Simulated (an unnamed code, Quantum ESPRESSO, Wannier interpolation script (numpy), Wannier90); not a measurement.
# Berry curvature and Hall response of TlCrTe2, part 3 of 3

Aim: the intrinsic anomalous Hall and Nernst conductivities of TlCrTe2, and how far they are converged.

Quantum ESPRESSO and Wannier90; PBE, plane waves, spinors with spin–orbit coupling; Wannier interpolation.

So far. Step 2 (SCF on spinors): The run ends ferromagnetic, in the typed pattern.

### Step 9. Berry-phase sums

Level of this step: Wannier interpolation of PBE plane-wave DFT on spinors with spin-orbit coupling, PseudoDojo norm-conserving fully relativistic potentials; rigid bands, intrinsic parts; majority spin along the axis (Wannier interpolation script (numpy)).

Now the model is summed over the zone. Several meshes show the convergence; the finer ones use the symmetry of the state to skip equivalent points.

A script takes Wannier90's subspace and gauge as they are, with no iterations of its own, and reads the exact spin matrices. Pairs of states closer than 0.02 eV are damped in the spin and orbital sums (the key broadening serves the optics alone). Meshes are rounded to multiples of the Wannier mesh, and the results are averaged over the point group, which imposes its zeros and equalities. Vectors are given as (σ_yz, σ_zx, σ_xy). The axis is that of the majority spin, which the programs print as a positive magnetization (up less down electrons); the magnetic moment of electrons points against their spin, so papers that count along it give the other sign.

The input, berry.in:

```
seed = w
model = wannier90
reduce_mesh = true
fermi_energy = 9.77693
temperature = 300
threads = 4
electrons = 31
moments = -0.000 -0.000 3.188  -0.000 -0.000 -0.010  -0.000 0.000 -0.133  -0.000 0.000 -0.133
meshes = 20 20 15  40 40 30  60 60 45
outer_window = -3.19 20.81
frozen_window = -3.19 12.78
broadening = 0.05
plane = -0.5 -0.5 -0.0  1 0 0  0 1 0
plane_points = 61
node_window = 0.2
node_mesh = 10
```

On the command line:

```bash
> python berry.py berry.in
```

The log of the run:

```text
Wannier interpolation of Berry-phase quantities

 bands 71, functions 46, k-points 48 (4 4 3), neighbours 8
 states in the outer window: 56 to 70; frozen: 37 to 42
 subspace: Omega_I = 60.7842 A^2 [...]; least singular value of the projections 3.18e-01; [...]; share on the trial orbitals 0.9683
 total spread 87.0653 A^2
   n      centre (A)                     spread (A^2)
   1    0.0000    0.0000    3.9744     3.4949
   2    0.0000    0.0000    3.9744     4.3228
   3    0.0000    0.0000    3.9744     0.7646
   4    0.0000    0.0000    3.9744     1.2289
   5    0.0000    0.0000    3.9744     0.7575
   6    0.0000    0.0000    3.9744     1.0696
[...]
sums are averaged over 12 operations of the point group (6 with time reversal)
 Fermi level of the model for 31 electrons at 300 K: 9.7800 eV (+3 meV from the typed one)
 model ready after 6 s

 anomalous Hall conductivity at the Fermi level (S/cm)
   mesh            T = 0: yz          zx          xy    |  T: yz          zx          xy       seconds   points summed
   20   20   15          0.0         0.0      -100.3  |         0.0         0.0      -101.4       8.3      6000
   40   40   30          0.0         0.0      -230.6  |         0.0         0.0      -122.8       8.7      5568
   60   60   45          0.0         0.0      -167.6  |         0.0         0.0      -121.8      24.8     16752
 mesh 20 20 15: spin Hall z:xy x:yz y:zx     112.3      37.8      21.8; orbital    -176.6       4.8     -10.7; Nernst   0.000   0.000  -0.442
 mesh 40 40 30: spin Hall z:xy x:yz y:zx     123.4      53.9      12.6; orbital    -185.0       5.0     -27.3; Nernst   0.000   0.000  -0.722
 mesh 60 60 45: spin Hall z:xy x:yz y:zx     122.8      45.5      13.1; orbital    -179.8       3.9     -19.3; Nernst   0.000   0.000  -0.515
 largest part removed by the averaging on the shifted mesh 20 20 15 (noise of model and mesh): ahc 1, shc 34, ohc 10

 at the Fermi level, T = 300 K: states below 31.000, density of states 1.108 /eV a cell
 anomalous Nernst conductivity yz zx xy (A/(m K)):     0.000     0.000    -0.515
 plasma energies xx yy zz (eV):    2.371    2.371    2.047
 spin moment of the model (muB):    0.000    0.000    3.071
 orbital moment about the atoms (muB):   0.0000   0.0000  -0.0286
 spin Hall conductivity ((hbar/e) S/cm); rows current, columns field
   x        24.9        0.0        0.0
             0.0      -24.9       45.5
             0.0      -13.1        0.0
   y         0.0      -24.9      -45.5
           -24.9        0.0        0.0
            13.1        0.0        0.0
   z         0.0      122.8        0.0
          -122.8        0.0        0.0
             0.0        0.0        0.0
 orbital (atom-centred) Hall conductivity ((hbar/e) S/cm); rows current, columns field
   x       171.4        0.0        0.0
             0.0     -171.4        3.9
             0.0       19.3        0.0
   y         0.0     -171.4       -3.9
          -171.4        0.0        0.0
           -19.3        0.0        0.0
   z         0.0     -179.8        0.0
           179.8        0.0        0.0
             0.0        0.0        0.0
[...]
curvature map on 61 x 61 points: largest |Omega| x y z (A^2)       14.4       16.2       24.0

 touching points of neighbouring bands within 0.2 eV: 2 found (1 s; the search isn't exhaustive)
    k (fractional)              lower band  E-EF (eV)  Chern number
   0.0000   0.0000   0.2396       29      -0.071       -1
   0.0036   0.0000  -0.2404       29      -0.071       -1

 done after 58 s
```

Wall time 58 s (4 threads of Arm Neoverse V1, shared host); peak memory 0.5 GiB; 3.2 min of CPU time.

The model follows the run's bands within 1.5 eV of the Fermi energy to 35 meV r.m.s. and 191 meV at worst, inside the 50 and 400 meV that were set as limits.

On the meshes from coarse to fine the Hall conductivity along the spin axis at 300 K reads -101, -123 and -122 S/cm. The last step changes it by under 1 %.

On the meshes from coarse to fine the spin Hall component z:xy at 300 K reads 112, 123 and 123 (hbar/e) S/cm. The last step changes it by under 1 %, so at the Fermi energy the sum has settled for this model.

T = 300 K, mesh [60, 60, 45]. The anomalous Hall conductivity, xy by shift of the Fermi energy, zero at the neutral filling:

shift of the Fermi energy (eV), anomalous Hall conductivity, xy (S/cm) and a bar from the least value:
```
    -1.50         71 #####################
    -1.40         26 ####################
    -1.30        -90 #################
    -1.20        116 ######################
    -1.10        403 #############################
    -1.00        436 ##############################
    -0.90        230 #########################
    -0.80          2 ####################
    -0.65       -167 ################
    -0.55       -212 ###############
    -0.45       -235 ##############
    -0.35       -142 ################
    -0.25       -120 #################
    -0.15       -113 #################
    -0.05       -138 ################
     0.00       -122 #################
     0.05        -72 ##################
     0.15         15 ####################
     0.25         92 ######################
     0.35        198 ########################
     0.45        306 ###########################
     0.55        422 ##############################
     0.65         49 #####################
     0.80       -318 ############
     0.90       -363 ###########
     1.00       -338 ############
     1.10       -434 #########
     1.20       -750 ##
     1.30       -824 
     1.40       -514 #######
     1.50       -632 #####
```

T = 300 K, mesh [60, 60, 45]. Spin Hall conductivity, z:xy against shift of the Fermi energy, zero at the neutral filling:

| shift of the Fermi energy (eV) | spin Hall conductivity, z:xy ((hbar/e) S/cm) |
| --- | --- |
| -1.50 | 248 |
| -1.40 | 228 |
| -1.35 | 265 |
| -1.25 | 277 |
| -1.20 | 241 |
| -1.10 | 198 |
| -1.00 | 286 |
| -0.95 | 362 |
| -0.85 | 467 |
| -0.75 | 478 |
| -0.70 | 457 |
| -0.60 | 431 |
| -0.55 | 419 |
| -0.45 | 409 |
| -0.35 | 404 |
| -0.30 | 368 |
| -0.20 | 276 |
| -0.10 | 194 |
| -0.05 | 156 |
| 0.00 | 123 |
| 0.05 | 83.6 |
| 0.10 | 50 |
| 0.20 | 0 |
| 0.30 | -53.8 |
| 0.35 | -83.5 |
| 0.45 | -158 |
| 0.55 | -205 |
| 0.60 | -123 |
| 0.70 | 69.4 |
| 0.75 | 117 |
| 0.85 | 135 |
| 0.95 | 15.1 |
| 1.00 | -54.7 |
| 1.10 | -163 |
| 1.20 | -326 |
| 1.25 | -418 |
| 1.35 | -409 |
| 1.40 | -337 |
| 1.50 | -332 |

Sign(Ω) log10(1 + |Ω|/Å²), Ω along z of the filled states over k along [1.0, 0.0, 0.0] and k along [0.0, 1.0, 0.0].

Ten even steps from '_' (-0.94) to '@' (1.38), each cell a mean:
```
==========--::::::::--================--::......::--========
============----------================--..________..::======
==============--::::----==============--..____----..__::--==
============----::::::::----==========--::__..------::__..--
::--======------::......::::----======--::..__::------..__..
::::--------::::..________..::::----------::..____....____..
::::--::::::......::--::------::....::::::::::::..______....
------::::..____..++##%%%%%%##**::____..::::----------------
======----::..__..**%%@@@@@@@@%%##==____..::--==============
========----..__..**%%@@@@@@@@@@@@%%++::..::----============
==========----....++%%@@@@@@++##@@@@%%**::..::--============
============--::..::**%%@@@@##++@@@@@@%%++....----==========
============----::..::++%%@@@@@@@@@@@@%%**..__..----========
==============--::..____==##%%@@@@@@@@%%**..__..::----======
----------------::::..____::**##%%%%%%##++..____..::::------
....______..::::::::::::....::------::--::......::::::--::::
..____....____..::----------::::..________..::::--------::::
..__..------::__..::--======----::::......::------======--::
--..__::------..__::--==========----::::::::----============
==--::__..----____..--==============----::::--==============
======::..________..--================----------============
========--::......::--================--::::::::--==========
```
Columns: k along [1.0, 0.0, 0.0] from -0.5 to 0.5; rows upwards: k along [0.0, 1.0, 0.0] from -0.5 to 0.5.

Touching points found near the Fermi energy:

| k1 | k2 | k3 | lower band of the model | E - EF (eV) | Chern number (0: line or unresolved) |
| --- | --- | --- | --- | --- | --- |
| 0 | 0 | 0.2396 | 29 | -0.071 | -1 |
| 0.0036 | 0 | -0.2404 | 29 | -0.071 | -1 |

Lorentzian half width 0.05 eV; sound only where both levels lie in the frozen window. Interband conductivity against photon energy:

```csv
photon energy (eV),Re xx = Re yy (S/cm),Re zz (S/cm),Re xy (S/cm),Im xy (S/cm)
0.0000,232,280,-110,0
0.2500,586,740,-30,2
0.5000,849,1360,18,-66
0.7500,790,1517,-40,-18
1.0000,1556,1536,-77,-50
1.2500,2422,2072,2,-156
1.5000,2573,2586,144,77
1.7500,2863,2682,-83,178
2.0000,3769,4096,-209,31
2.2500,4253,5894,-12,-102
2.5000,4993,6832,-34,9
2.7500,5659,8388,-71,66
3.0000,5270,7548,-185,-49
3.2500,5695,7370,-69,-100
3.5000,5423,6345,-80,-201
3.7500,4547,5700,84,-80
4.0000,4499,5315,-10,-30
4.2500,4096,5088,-47,-39
4.5000,3940,5166,71,-167
4.7500,3776,5011,111,96
5.0000,3617,4931,-133,-54
5.2500,3864,4698,32,-62
5.5000,3683,4036,-4,79
5.7500,3480,3415,-91,-25
6.0000,3502,3131,-38,-53
```

### Step 10. Spin Hall conductivity by postw90

postw90 gives one component by its own formula, as a check of size and sign.

The input, w.win:

```
(the same file with)
berry = true
berry_task = shc
shc_method = qiao
berry_kmesh = 16 16 12
shc_alpha = 2
shc_beta = 3
shc_gamma = 1
kubo_adpt_smr = false
kubo_smr_fixed_en_width = 0.02
fermi_energy_min = 8.7769
fermi_energy_max = 10.7769
fermi_energy_step = 0.1
```

On the command line:

```bash
> OMP_NUM_THREADS=1 mpirun -n 4 postw90.x w > shc.out
```

The log of the run:

```text
[excerpt: banners, tables of k-points and intermediate centres left out]
                                    SYSTEM
                                    ------
                              Lattice Vectors (Ang)
                    a_1     4.109833   0.000000   0.000000
                    a_2    -2.054917   3.559220   0.000000
                    a_3     0.000000   0.000000   7.948883
                   Unit Cell Volume:     116.27467  (Ang^3)
                        Reciprocal-Space Vectors (Ang^-1)
                    b_1     1.528818   0.882663  -0.000000
                    b_2     0.000000   1.765327   0.000000
                    b_3     0.000000  -0.000000   0.790449
 *----------------------------------------------------------------------------*
 |   Site       Fractional Coordinate          Cartesian Coordinate (Ang)     |
 +----------------------------------------------------------------------------+
 | cr   1   0.00000   0.00000   0.50000   |    0.00000   0.00000   3.97444    |
 | tl   1   0.00000   0.00000   0.00000   |    0.00000   0.00000   0.00000    |
 | te   1   0.66667   0.33333   0.68330   |    2.05492   1.18641   5.43149    |
 | te   2   0.33333   0.66667   0.31670   |   -0.00000   2.37281   2.51739    |
 *----------------------------------------------------------------------------*
 *-------------------------------- POSTW90 -----------------------------------*
 |  Number of Wannier Functions               :                46             |
 |  Number of electrons per state             :                 1             |
 |  Scissor shift applied to conduction bands :             0.000             |
 |  Number of valence bands                   :       not defined             |
 |  Fermi energy     :      21 steps from    8.777 to   10.777 eV             |
[... cut ...]
 +----------------------------------------------------------------------------+
 | Completeness relation is fully satisfied [Eq. (B1), PRB 56, 12847 (1997)]  |
 +----------------------------------------------------------------------------+
 |                  b_k Vectors (Ang^-1) and Weights (Ang^2)                  |
 |                  ----------------------------------------                  |
 |            No.         b_k(x)      b_k(y)      b_k(z)        w_b           |
 |            ---        --------------------------------     --------        |
 +----------------------------------------------------------------------------+
 |                           b_k Directions (Ang^-1)                          |
 |                           -----------------------                          |
 |            No.           x           y           z                         |
 |            ---        --------------------------------                     |
 +----------------------------------------------------------------------------+
 Reading restart information from file w.chk :
 written on   at 23:08:44 ... done
 Reading overlaps from w.mmn in get_AA_R
 Reading spin matrices from w.spn in get_SS_R : Created
 Reading spin matrices from w.spn in get_SHC_R : Created
 Reading overlaps from w.mmn in get_SHC_R
 Properties calculated in module  b e r r y
   * Spin Hall Conductivity
     Qiao's SHC (Phys.Rev.B 98.214402)
     Fermi energy scan
 Calculation started
 Interpolation grid: 16 16 12
 Using fixed smearing
       fixed smearing width    0.020 eV
 Output data files related to Spin Hall conductivity:
   * w-shc-fermiscan.dat
 All done: postw90 exiting
```

The component asked for, x:yz, has its spin off the axis of the moments.

T = 0 K, mesh [16, 16, 12]. The spin Hall conductivity, x:yz by shift of the Fermi energy, zero at the Fermi energy typed for the model:

```
shift of the Fermi energy (eV)  spin Hall conductivity, x:yz ((hbar/e) S/cm)
                        -1.000                                          -102
                        -0.900                                          -148
                        -0.800                                          27.2
                        -0.700                                           142
                        -0.600                                            75
                        -0.500                                         -26.3
                        -0.400                                          70.5
                        -0.300                                           8.8
                        -0.200                                          59.5
                        -0.100                                          48.5
                         0.000                                          41.4
                         0.100                                          12.2
                         0.200                                          -115
                         0.300                                         -36.6
                         0.400                                          46.2
                         0.500                                         -26.5
                         0.600                                            57
                         0.700                                          -178
                         0.800                                           124
                         0.900                                           153
                         1.000                                         -31.9
```

The scan is centred on the Fermi energy typed for the model. At zero temperature and on this coarse mesh it is a rough check: at zero shift it gives 41.4, and the dense sum at 300 K gave 45.5 for this component.

### Step 11. By hand

The volume an atom is 29.07 Å³, and its cube root, d = 3.07 Å, serves as a length scale. One conductance quantum over that length gives (e²/h)/d = 3.874×10⁻⁵ S / 3.07×10⁻⁸ cm = 1262 S/cm. The computed -122 S/cm is -0.10 of that. For a sample with a resistivity of 50 μΩ cm (σ = 2×10⁴ S/cm, a value assumed for the example) the Hall angle would be -122/20000 = -0.61 %.

### Step 12. Outcome

| Quantity | Value |
| --- | --- |
| state | ferromagnetic |
| anomalous Hall conductivity at 300 K (yz, zx, xy) | 0, 0, -122 S/cm |
| anomalous Nernst conductivity at 300 K | 0, 0, -0.51 A/(m K), in doubt |
| spin Hall conductivity z:xy (spin:current,field) at 300 K | 123 (hbar/e) S/cm |
| Wannier functions | 46, miss along the path 35 meV r.m.s. near the Fermi energy |

At 300 K the intrinsic Hall conductivity along the spin axis is -122 S/cm. The spin Hall conductivity z:xy is 123 (hbar/e) S/cm. Within ±1.0 eV this spin Hall component is largest in size, about 485, with the Fermi energy shifted by -0.80 eV, and it changes sign in that range; away from zero shift the mesh wasn't checked. In doubt: the Nernst value (not converged in the mesh). A shift of the Fermi energy by ±0.1 eV moves the largest component between -138 and -25.9 S/cm, so doping, disorder or another functional can change it much. The curvature on the map reaches about 24 Å². The search found 2 touching points with a Chern number within 0.2 eV of the Fermi energy; their charges sum to -2, so the list is not whole. In the results only the spin Hall component with the spin along the moments is given; where spin–orbit splittings are small, it also hangs on the damping of close pairs (0.02 eV here). Only the intrinsic part is computed; wherever there are carriers, scattering adds side-jump and skew parts of either sign. The typed magnetic state was kept; it was not shown to be the lowest, and a real sample may order otherwise. The cell comes from a database of computed structures and need not be a phase that has been made.

[Logs and program files are shortened in this print: banners, set-up blocks, solver, clock and traceback lines can be left out without a mark of their own.]

[Logs are printed without paths, hosts, clocks, repeated set-up lines and the standing remarks that a program may print on its own settings, such as how far it seeks lower states.]

[Hosts, paths, dates, database ids (printed as entryN), source tags and the programs' standing remarks are cut or masked in the printed files.]

[Where a cell is said to come from a database of computed structures, the database is the Materials Project.]

[Lattice constants of own cells that a recipe calls measured were typed without a cited source.]

[This study's Quantum ESPRESSO runs used version 7.5.]
